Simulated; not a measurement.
# EuCuSeO: parallel and opposed starts, part 2 of 2

Aim: find out whether EuCuSeO carries moments, and which collinear order costs least.

Plane-wave spin-polarised DFT; first run at LDA with U = 4.8 eV on Cu d and U = 4.8 eV on Eu f; each input names its own settings.

So far. Step 2 (Start 1: ferro ++++): The run ends ferromagnetic, with moments up to 6.11 μB; some typed moments fell under 0.15 μB.

## (3) Start 2: antiferro q=(0,1/2,1/2) +−+−+−−+

Level of this step: LDA with U = 4.8 eV on Eu f and U = 4.8 eV on Cu d; plane-wave spin-polarised DFT, collinear, default PAW files, self-consistent single point.

Wavevectors q are in fractions of the reciprocal vectors of the first cell as typed.

Now an order with opposed moments, at the same cutoff and smearing.

The shells start from the occupation matrices of the lowest run so far, in the hope that the orders share one orbital state.

The cell is doubled to 16 atoms to hold this order.

Input file input.yaml:

```yaml
crystal:
  lattice:
    - [4.022163, 0.0, 0.0]
    - [0.0, 8.044326, 0.0]
    - [0.0, 4.022163, 8.99274]
  atoms:
    - { symbol: Eu, position: [0.5, 0.687506, 0.624988], spin: 7.0 }
    - { symbol: Eu, position: [0.5, 0.187506, 0.624988], spin: -7.0 }
    - { symbol: Eu, position: [0.0, 0.062494, 0.375012], spin: 7.0 }
    - { symbol: Eu, position: [0.0, 0.562494, 0.375012], spin: -7.0 }
    - { symbol: Cu, position: [0.0, 0.0, 0.0], spin: 1.0 }
    - { symbol: Cu, position: [0.0, 0.5, 0.0], spin: -1.0 }
    - { symbol: Cu, position: [0.5, 0.25, 0.0], spin: -1.0 }
    - { symbol: Cu, position: [0.5, 0.75, 0.0], spin: 1.0 }
    - { symbol: Se, position: [0.5, 0.9179905, 0.164019] }
    - { symbol: Se, position: [0.5, 0.4179905, 0.164019] }
    - { symbol: Se, position: [0.0, 0.8320095, 0.835981] }
    - { symbol: Se, position: [0.0, 0.3320095, 0.835981] }
    - { symbol: O, position: [0.0, 0.75, 0.5] }
    - { symbol: O, position: [0.0, 0.25, 0.5] }
    - { symbol: O, position: [0.5, 0.0, 0.5] }
    - { symbol: O, position: [0.5, 0.5, 0.5] }
magnetization:
  spin_polarized: true
kpoints:
  mp_grid: { grid: [7, 4, 3] }
hamiltonian:
  xc: lda
  hubbard:
    occupation_matrices:
      a0_more:
        matrix:
          - [0.9956, 0.0, 0.0, 0.0, 0.0, 0.0, 0.0]
          - [0.0, 0.9969, 0.0, 0.0, 0.0, -0.0001, 0.0]
          - [0.0, 0.0, 0.9969, 0.0, 0.0, 0.0, 0.0001]
          - [0.0, 0.0, 0.0, 0.3526, 0.0, 0.0, 0.0]
          - [0.0, 0.0, 0.0, 0.0, 0.9965, 0.0, 0.0]
          - [0.0, -0.0001, 0.0, 0.0, 0.0, 0.9961, 0.0]
          - [0.0, 0.0, 0.0001, 0.0, 0.0, 0.0, 0.9961]
      a0_less:
        matrix:
          - [0.0052, 0.0, 0.0, 0.0, 0.0, 0.0, 0.0]
          - [0.0, 0.0049, 0.0, 0.0, 0.0, -0.0013, 0.0]
          - [0.0, 0.0, 0.0049, 0.0, 0.0, 0.0, 0.0013]
          - [0.0, 0.0, 0.0, 0.0134, 0.0, 0.0, 0.0]
          - [0.0, 0.0, 0.0, 0.0, 0.006, 0.0, 0.0]
          - [0.0, -0.0013, 0.0, 0.0, 0.0, 0.0079, 0.0]
          - [0.0, 0.0, 0.0013, 0.0, 0.0, 0.0, 0.0079]
      a1_more:
        matrix:
          - [0.9956, 0.0, 0.0, 0.0, 0.0, 0.0, 0.0]
          - [0.0, 0.9969, 0.0, 0.0, 0.0, -0.0001, 0.0]
          - [0.0, 0.0, 0.9969, 0.0, 0.0, 0.0, 0.0001]
          - [0.0, 0.0, 0.0, 0.3526, 0.0, 0.0, 0.0]
          - [0.0, 0.0, 0.0, 0.0, 0.9965, 0.0, 0.0]
          - [0.0, -0.0001, 0.0, 0.0, 0.0, 0.9961, 0.0]
          - [0.0, 0.0, 0.0001, 0.0, 0.0, 0.0, 0.9961]
      a1_less:
        matrix:
          - [0.0052, 0.0, 0.0, 0.0, 0.0, 0.0, 0.0]
          - [0.0, 0.0049, 0.0, 0.0, 0.0, -0.0013, 0.0]
          - [0.0, 0.0, 0.0049, 0.0, 0.0, 0.0, 0.0013]
          - [0.0, 0.0, 0.0, 0.0134, 0.0, 0.0, 0.0]
          - [0.0, 0.0, 0.0, 0.0, 0.006, 0.0, 0.0]
          - [0.0, -0.0013, 0.0, 0.0, 0.0, 0.0079, 0.0]
          - [0.0, 0.0, 0.0013, 0.0, 0.0, 0.0, 0.0079]
      a2_more:
        matrix:
          - [0.9943, 0.0, 0.0, 0.0, 0.0]
          - [0.0, 0.9813, 0.0, 0.0, 0.0]
          - [0.0, 0.0, 0.9813, 0.0, 0.0]
          - [0.0, 0.0, 0.0, 0.9895, 0.0]
          - [0.0, 0.0, 0.0, 0.0, 0.9929]
      a2_less:
        matrix:
          - [0.9937, 0.0, 0.0, 0.0, 0.0]
          - [0.0, 0.974, 0.0, 0.0, 0.0]
          - [0.0, 0.0, 0.974, 0.0, 0.0]
          - [0.0, 0.0, 0.0, 0.9859, 0.0]
          - [0.0, 0.0, 0.0, 0.0, 0.9914]
      a3_more:
        matrix:
          - [0.9943, 0.0, 0.0, 0.0, 0.0]
          - [0.0, 0.9813, 0.0, 0.0, 0.0]
          - [0.0, 0.0, 0.9813, 0.0, 0.0]
          - [0.0, 0.0, 0.0, 0.9895, 0.0]
          - [0.0, 0.0, 0.0, 0.0, 0.9929]
      a3_less:
        matrix:
          - [0.9937, 0.0, 0.0, 0.0, 0.0]
          - [0.0, 0.974, 0.0, 0.0, 0.0]
          - [0.0, 0.0, 0.974, 0.0, 0.0]
          - [0.0, 0.0, 0.0, 0.9859, 0.0]
          - [0.0, 0.0, 0.0, 0.0, 0.9914]
    sites:
      - { site: 0, l: f, u_eff: 4.8, starting_ns: [{ spin: up, occupation_matrix: a0_more }, { spin: down, occupation_matrix: a0_less }] }
      - { site: 1, l: f, u_eff: 4.8, starting_ns: [{ spin: up, occupation_matrix: a0_less }, { spin: down, occupation_matrix: a0_more }] }
      - { site: 2, l: f, u_eff: 4.8, starting_ns: [{ spin: up, occupation_matrix: a1_more }, { spin: down, occupation_matrix: a1_less }] }
      - { site: 3, l: f, u_eff: 4.8, starting_ns: [{ spin: up, occupation_matrix: a1_less }, { spin: down, occupation_matrix: a1_more }] }
      - { site: 4, l: d, u_eff: 4.8, starting_ns: [{ spin: up, occupation_matrix: a2_more }, { spin: down, occupation_matrix: a2_less }] }
      - { site: 5, l: d, u_eff: 4.8, starting_ns: [{ spin: up, occupation_matrix: a2_less }, { spin: down, occupation_matrix: a2_more }] }
      - { site: 6, l: d, u_eff: 4.8, starting_ns: [{ spin: up, occupation_matrix: a3_less }, { spin: down, occupation_matrix: a3_more }] }
      - { site: 7, l: d, u_eff: 4.8, starting_ns: [{ spin: up, occupation_matrix: a3_more }, { spin: down, occupation_matrix: a3_less }] }
scf:
  occupations: { method: fermi_dirac, width: 0.02 }
  lower_state_search: "off"
checkpoint:
  write: ground.run
  compress: false
  write_wavefunctions: false
  write_every: 100000
```

Launch:

```sh
> dft run input.yaml --threads 4 --pin off --max-ram 8192MiB --backend cpu --events-out ev --progress --plain --runs-dir out
```

Numbers of over 12 decimals in the logs are rounded to 6 here.

The log of the run:

```text
[...]
Crystal: 16 atoms, lattice volume = 290.965 Å³
Basis set: ecut = 420 eV, 5675 PW (Γ)
Bands: 159, of which v1, the nominal top of the filled ones, is band 116 counted from 1 (115 counted from 0)
Symmetry: 4 space group operations
[...]
k-points: 28 of 84
[...]
Starting moments: Σ|m| = 32 μB on 8 of 16 sites
Starting magnetic order: antiferromagnet; a translation exchanges its spin sublattices: spin-degenerate at every k-point
[...]
SCF iter   1: F=—  HF=-84299.715256 eV  |F-HF|=—  |Δ(HF+E_count)|=         —  Δρ=1.78e-1 (↑1.78e-1 ↓1.78e-1)  dr2=8.89e2  dr2_m=4.52e1  M=0.000 μB ∫|m|=22.505 μB  β_m=0.30  ethr=3.10e-3  ⟨swp⟩=6.2  Hψ=17967  notcnv=0  defer=287
[...]
SCF iter  32: F=-84251.660379 eV  HF=-84251.660379 eV  |F-HF|=3.48e-8  |Δ(HF+E_count)|=   1.35e-8  Δρ=2.12e-6 (↑2.12e-6 ↓2.12e-6)  dr2=5.71e-8  dr2_m=2.41e-9  M=0.000 μB ∫|m|=25.724 μB  ethr=4.31e-11  ⟨swp⟩=2.2  Hψ=11596  notcnv=0
SCF 1 converged in 32 iterations: F = -84251.660379 eV  dr2 = 5.71e-8
[...]
SCF converged after 32 iterations
Magnetization: 0.0000 μB (116.0000 up, 116.0000 down)
Absolute magnetization: 25.7281 μB (∫|ρ↑−ρ↓|, with the PAW one-centre terms)
[...]
Per-site moments (μB) at R_I (Å): [(6.108445, 0.950344), (-6.108445, 0.950344), (6.108445, 0.950344), (-6.108445, 0.950344), (0.000217169, 1.028773), (-0.000217169, 1.028773), (-0.000217169, 1.028773), (0.000217169, 1.028773), (4.583067631275655e-5, 1.028773), (-4.583067631252985e-5, 1.028773), (4.583067631273062e-5, 1.028773), (-4.5830676312853885e-5, 1.028773), (-0.042144, 0.950344), (0.042144, 0.950344), (-0.042144, 0.950344), (0.042144, 0.950344)]
Free energy (F): -84251.660379 eV
[...]
Internal energy: -84251.638248 eV  (E = F + TS)
E sigma→0 (E₀):  -84251.649314 eV
Entropy (-TS):   -0.022131 eV (-1.383 meV/atom)
Fermi energy:    10.568977 eV
[...]
--- Specified on-site occupations, and those of the state reported ---
  electrons in the specified blocks: 64.9568 specified, 64.9259 found
  site 3 (l=f) ↓: largest change of an orbital's occupation 0.0228; electrons 6.3307 specified, 6.3220 found; spectral distance 0.0098
[...]
site 0 (l=f) ↑: largest change of an orbital's occupation 0.0228; electrons 6.3307 specified, 6.3220 found; spectral distance 0.0098
[...]
site 7 (l=d) ↓: largest change of an orbital's occupation 0.0040; electrons 4.9190 specified, 4.9293 found; spectral distance 0.0055
[...]
site 5 (l=d) ↑: largest change of an orbital's occupation 0.0040; electrons 4.9190 specified, 4.9293 found; spectral distance 0.0055
[...]
and 8 further, of a largest change up to 0.0039
Occupation matrices written to <dir>
```

Run time: 59 s. Hardware: 4 threads of Arm Neoverse V2, shared host; peak memory 2.6 GiB; 3.9 min of CPU time.

Site moment by atom:

| atom | site moment (μB) |
| --- | --- |
| Eu1 | 6.11 |
| Eu2 | -6.11 |
| Eu3 | 6.11 |
| Eu4 | -6.11 |
| Cu5 | 0.00 |
| Cu6 | 0.00 |
| Cu7 | 0.00 |
| Cu8 | 0.00 |
| Se9 | 0.00 |
| Se10 | 0.00 |
| Se11 | 0.00 |
| Se12 | 0.00 |
| O13 | -0.04 |
| O14 | 0.04 |
| O15 | -0.04 |
| O16 | 0.04 |

The run ends antiferromagnetic, with moments up to 6.11 μB; some typed moments fell under 0.15 μB, 1.70 meV an atom above the first run in free energy.

## (4) Start 3: antiferro q=(0,0,1/2) +−+−+−+−

A self-consistent run from these starting moments shows which magnetic state they lead to.

The shells start from the occupation matrices of the lowest run so far, in the hope that the orders share one orbital state.

This order needs a doubled cell of 16 atoms.

This run holds the same structure in another cell (b 8.044 → 4.022 Å, c 9.851 → 17.985 Å, α 65.9 → 90.0°).

input.yaml, as its differences from that of step 3:

```diff
@@ -3,21 +3,21 @@
     - [4.022163, 0.0, 0.0]
-    - [0.0, 8.044326, 0.0]
-    - [0.0, 4.022163, 8.99274]
+    - [0.0, 4.022163, 0.0]
+    - [0.0, 0.0, 17.98548]
   atoms:
-    - { symbol: Eu, position: [0.5, 0.687506, 0.624988], spin: 7.0 }
-    - { symbol: Eu, position: [0.5, 0.187506, 0.624988], spin: -7.0 }
-    - { symbol: Eu, position: [0.0, 0.062494, 0.375012], spin: 7.0 }
-    - { symbol: Eu, position: [0.0, 0.562494, 0.375012], spin: -7.0 }
+    - { symbol: Eu, position: [0.5, 0.0, 0.312494], spin: 7.0 }
+    - { symbol: Eu, position: [0.5, 0.0, 0.812494], spin: -7.0 }
+    - { symbol: Eu, position: [0.0, 0.5, 0.187506], spin: 7.0 }
+    - { symbol: Eu, position: [0.0, 0.5, 0.687506], spin: -7.0 }
     - { symbol: Cu, position: [0.0, 0.0, 0.0], spin: 1.0 }
-    - { symbol: Cu, position: [0.0, 0.5, 0.0], spin: -1.0 }
-    - { symbol: Cu, position: [0.5, 0.25, 0.0], spin: -1.0 }
-    - { symbol: Cu, position: [0.5, 0.75, 0.0], spin: 1.0 }
-    - { symbol: Se, position: [0.5, 0.9179905, 0.164019] }
-    - { symbol: Se, position: [0.5, 0.4179905, 0.164019] }
-    - { symbol: Se, position: [0.0, 0.8320095, 0.835981] }
-    - { symbol: Se, position: [0.0, 0.3320095, 0.835981] }
-    - { symbol: O, position: [0.0, 0.75, 0.5] }
-    - { symbol: O, position: [0.0, 0.25, 0.5] }
-    - { symbol: O, position: [0.5, 0.0, 0.5] }
-    - { symbol: O, position: [0.5, 0.5, 0.5] }
+    - { symbol: Cu, position: [0.0, 0.0, 0.5], spin: -1.0 }
+    - { symbol: Cu, position: [0.5, 0.5, 0.0], spin: 1.0 }
+    - { symbol: Cu, position: [0.5, 0.5, 0.5], spin: -1.0 }
+    - { symbol: Se, position: [0.5, 0.0, 0.0820095] }
+    - { symbol: Se, position: [0.5, 0.0, 0.5820095] }
+    - { symbol: Se, position: [0.0, 0.5, 0.4179905] }
+    - { symbol: Se, position: [0.0, 0.5, 0.9179905] }
+    - { symbol: O, position: [0.0, 0.0, 0.25] }
+    - { symbol: O, position: [0.0, 0.0, 0.75] }
+    - { symbol: O, position: [0.5, 0.5, 0.25] }
+    - { symbol: O, position: [0.5, 0.5, 0.75] }
 magnetization:
@@ -25,3 +25,3 @@
 kpoints:
-  mp_grid: { grid: [7, 4, 3] }
+  mp_grid: { grid: [8, 8, 2] }
 hamiltonian:
@@ -101,4 +101,4 @@
       - { site: 5, l: d, u_eff: 4.8, starting_ns: [{ spin: up, occupation_matrix: a2_less }, { spin: down, occupation_matrix: a2_more }] }
-      - { site: 6, l: d, u_eff: 4.8, starting_ns: [{ spin: up, occupation_matrix: a3_less }, { spin: down, occupation_matrix: a3_more }] }
-      - { site: 7, l: d, u_eff: 4.8, starting_ns: [{ spin: up, occupation_matrix: a3_more }, { spin: down, occupation_matrix: a3_less }] }
+      - { site: 6, l: d, u_eff: 4.8, starting_ns: [{ spin: up, occupation_matrix: a3_more }, { spin: down, occupation_matrix: a3_less }] }
+      - { site: 7, l: d, u_eff: 4.8, starting_ns: [{ spin: up, occupation_matrix: a3_less }, { spin: down, occupation_matrix: a3_more }] }
 scf:
```

The log of the run:

```text
[...]
Crystal: 16 atoms, lattice volume = 290.965 Å³
Basis set: ecut = 420 eV, 5701 PW (Γ)
Bands: 159, of which v1, the nominal top of the filled ones, is band 116 counted from 1 (115 counted from 0)
Symmetry: 8 space group operations
[...]
k-points: 30 of 128
[...]
Starting moments: Σ|m| = 32 μB on 8 of 16 sites
[...]
Free energy (F): -84251.679357 eV
[...]
Internal energy: -84251.652256 eV  (E = F + TS)
E sigma→0 (E₀):  -84251.665806 eV
Entropy (-TS):   -0.027102 eV (-1.694 meV/atom)
Fermi energy:    10.573082 eV
[...]
--- Specified on-site occupations, and those of the state reported ---
  electrons in the specified blocks: 64.9568 specified, 64.9509 found
[...]
and 8 further, of a largest change up to 0.0017
Occupation matrices written to <dir>
[key lines of the parts left out:]
SCF converged after 35 iterations
Magnetization: 0.0001 μB (116.0000 up, 116.0000 down)
```

The job ended after 3.7 min (4 threads; peak memory 2.9 GiB; 14 min of CPU time).

Site moment by atom:

| atom | site moment (μB) |
| --- | --- |
| Eu1 | 6.11 |
| Eu2 | -6.11 |
| Eu3 | 6.11 |
| Eu4 | -6.11 |
| Cu5 | 0.00 |
| Cu6 | 0.00 |
| Cu7 | 0.00 |
| Cu8 | 0.00 |
| Se9 | -0.01 |
| Se10 | 0.01 |
| Se11 | -0.01 |
| Se12 | 0.01 |
| O13 | -0.09 |
| O14 | 0.09 |
| O15 | -0.09 |
| O16 | 0.09 |

The run ends antiferromagnetic, with moments up to 6.11 μB; some typed moments fell under 0.15 μB, 0.509 meV an atom above the first run in free energy.

## (5) Run 4 (antiferro q=(0,1/2,0) +−+−+−−+)

To compare like with like, the orbital state of the lowest run so far is carried over.

This order needs a doubled cell of 16 atoms.

This run holds the same structure in another cell (b 4.022 → 8.044 Å, c 17.985 → 8.993 Å).

input.yaml, as its differences from that of step 4:

```diff
@@ -3,21 +3,21 @@
     - [4.022163, 0.0, 0.0]
-    - [0.0, 4.022163, 0.0]
-    - [0.0, 0.0, 17.98548]
+    - [0.0, 8.044326, 0.0]
+    - [0.0, 0.0, 8.99274]
   atoms:
-    - { symbol: Eu, position: [0.5, 0.0, 0.312494], spin: 7.0 }
-    - { symbol: Eu, position: [0.5, 0.0, 0.812494], spin: -7.0 }
-    - { symbol: Eu, position: [0.0, 0.5, 0.187506], spin: 7.0 }
-    - { symbol: Eu, position: [0.0, 0.5, 0.687506], spin: -7.0 }
+    - { symbol: Eu, position: [0.5, 0.0, 0.624988], spin: 7.0 }
+    - { symbol: Eu, position: [0.5, 0.5, 0.624988], spin: -7.0 }
+    - { symbol: Eu, position: [0.0, 0.25, 0.375012], spin: 7.0 }
+    - { symbol: Eu, position: [0.0, 0.75, 0.375012], spin: -7.0 }
     - { symbol: Cu, position: [0.0, 0.0, 0.0], spin: 1.0 }
-    - { symbol: Cu, position: [0.0, 0.0, 0.5], spin: -1.0 }
-    - { symbol: Cu, position: [0.5, 0.5, 0.0], spin: 1.0 }
-    - { symbol: Cu, position: [0.5, 0.5, 0.5], spin: -1.0 }
-    - { symbol: Se, position: [0.5, 0.0, 0.0820095] }
-    - { symbol: Se, position: [0.5, 0.0, 0.5820095] }
-    - { symbol: Se, position: [0.0, 0.5, 0.4179905] }
-    - { symbol: Se, position: [0.0, 0.5, 0.9179905] }
-    - { symbol: O, position: [0.0, 0.0, 0.25] }
-    - { symbol: O, position: [0.0, 0.0, 0.75] }
-    - { symbol: O, position: [0.5, 0.5, 0.25] }
-    - { symbol: O, position: [0.5, 0.5, 0.75] }
+    - { symbol: Cu, position: [0.0, 0.5, 0.0], spin: -1.0 }
+    - { symbol: Cu, position: [0.5, 0.25, 0.0], spin: -1.0 }
+    - { symbol: Cu, position: [0.5, 0.75, 0.0], spin: 1.0 }
+    - { symbol: Se, position: [0.5, 0.0, 0.164019] }
+    - { symbol: Se, position: [0.5, 0.5, 0.164019] }
+    - { symbol: Se, position: [0.0, 0.25, 0.835981] }
+    - { symbol: Se, position: [0.0, 0.75, 0.835981] }
+    - { symbol: O, position: [0.0, 0.0, 0.5] }
+    - { symbol: O, position: [0.0, 0.5, 0.5] }
+    - { symbol: O, position: [0.5, 0.25, 0.5] }
+    - { symbol: O, position: [0.5, 0.75, 0.5] }
 magnetization:
@@ -25,3 +25,3 @@
 kpoints:
-  mp_grid: { grid: [8, 8, 2] }
+  mp_grid: { grid: [8, 4, 4] }
 hamiltonian:
@@ -101,4 +101,4 @@
       - { site: 5, l: d, u_eff: 4.8, starting_ns: [{ spin: up, occupation_matrix: a2_less }, { spin: down, occupation_matrix: a2_more }] }
-      - { site: 6, l: d, u_eff: 4.8, starting_ns: [{ spin: up, occupation_matrix: a3_more }, { spin: down, occupation_matrix: a3_less }] }
-      - { site: 7, l: d, u_eff: 4.8, starting_ns: [{ spin: up, occupation_matrix: a3_less }, { spin: down, occupation_matrix: a3_more }] }
+      - { site: 6, l: d, u_eff: 4.8, starting_ns: [{ spin: up, occupation_matrix: a3_less }, { spin: down, occupation_matrix: a3_more }] }
+      - { site: 7, l: d, u_eff: 4.8, starting_ns: [{ spin: up, occupation_matrix: a3_more }, { spin: down, occupation_matrix: a3_less }] }
 scf:
```

The log of the run:

```text
[...]
Crystal: 16 atoms, lattice volume = 290.965 Å³
Basis set: ecut = 420 eV, 5677 PW (Γ)
Bands: 159, of which v1, the nominal top of the filled ones, is band 116 counted from 1 (115 counted from 0)
Symmetry: 2 space group operations
[...]
k-points: 50 of 128 (time reversal used)
[...]
Starting moments: Σ|m| = 32 μB on 8 of 16 sites
[...]
Free energy (F): -84251.654893 eV
[...]
Internal energy: -84251.631187 eV  (E = F + TS)
E sigma→0 (E₀):  -84251.643040 eV
Entropy (-TS):   -0.023706 eV (-1.482 meV/atom)
Fermi energy:    10.573694 eV
[...]
--- Specified on-site occupations, and those of the state reported ---
  electrons in the specified blocks: 64.9568 specified, 64.9291 found
[...]
and 8 further, of a largest change up to 0.0039
Occupation matrices written to <dir>
[key lines of the parts left out:]
SCF converged after 43 iterations
Magnetization: 0.0000 μB (116.0000 up, 116.0000 down)
```

The job ended after 3.8 min (4 threads; peak memory 3.6 GiB; 15 min of CPU time).

The run ends antiferromagnetic, with moments up to 6.11 μB; some typed moments fell under 0.15 μB, 2.04 meV an atom above the first run in free energy.

## (6) The states side by side

Lowest of the starts tried; no proof of the ground state; magnetic atoms are those with over 0.25 μB in the lowest state with moments; «order kept» is no where a typed moment turned over or fell under 0.15 μB. Ranking, by row:

| typed order | final state | order kept | energy over the lowest (meV an atom) | energy (meV a magnetic atom) | largest moment (μB) | net moment (μB a cell) | atoms |
| --- | --- | --- | --- | --- | --- | --- | --- |
| ferro ++++ | ferromagnetic | no | 0 | 0 | 6.113 | 12.36 | 8 |
| antiferro q=(0,0,1/2) +-+-+-+- | antiferromagnetic | no | 0.509 | 2.038 | 6.113 | 0 | 16 |
| antiferro q=(0,1/2,1/2) +-+-+--+ | antiferromagnetic | no | 1.696 | 6.782 | 6.108 | 0 | 16 |
| antiferro q=(0,1/2,0) +-+-+--+ | antiferromagnetic | no | 2.038 | 8.154 | 6.109 | 0 | 16 |

## (7) Results

```yaml
lowest_state_found: ferromagnetic (typed ferro ++++)
largest_site_moment_in_that_state: 6.11 μB
net_moment_a_cell_in_that_state: 12.4 μB
next_state: antiferromagnetic, 2.04 meV a magnetic atom higher
```

What this shows: Of the runs that finished, the ferromagnetic state from the start «ferro ++++» lies lowest, with moments up to 6.11 μB, 2.0 meV a magnetic atom below the next, an antiferromagnetic state. These are free energies at a smearing of 0.02 eV; extrapolated to zero width the step to the next state is 2.81 meV a magnetic atom.

**Limits.** The k meshes of the cells are not all equivalent, which blurs small differences. Only free energies at a smearing of 0.02 eV are compared; with states at the Fermi level the differences shift at zero width. Only 4 distinct end states were reached, which is no proof of the ground state: further patterns and wavevectors are not in the ranking. The cell is a computed entry of a database, at its computed volume; whether it is the phase that this substance takes at low temperature was not checked, so the results belong to this structure alone. This state has no gap, for one spin at least. Whether the real crystal is a metal was not checked: correlation or a distortion that this level or cell lacks can open a gap in such compounds, and a U can create order in a metal. Open f shells have many stationary orbital fillings and no spin–orbit coupling acts here, so the state need not be the lowest and spin-only moments miss the orbital part.

[Logs and program files are shortened in this print: banners, set-up blocks, solver, clock and traceback lines can be left out without a mark of their own.]

[Logs are printed without paths, hosts, clocks, repeated set-up lines and the standing remarks that a program may print on its own settings, such as how far it seeks lower states.]

[Hosts, paths, dates, database ids (printed as entryN), source tags and the programs' standing remarks are cut or masked in the printed files.]

[Where a cell is said to come from a database of computed structures, the database is the Materials Project.]
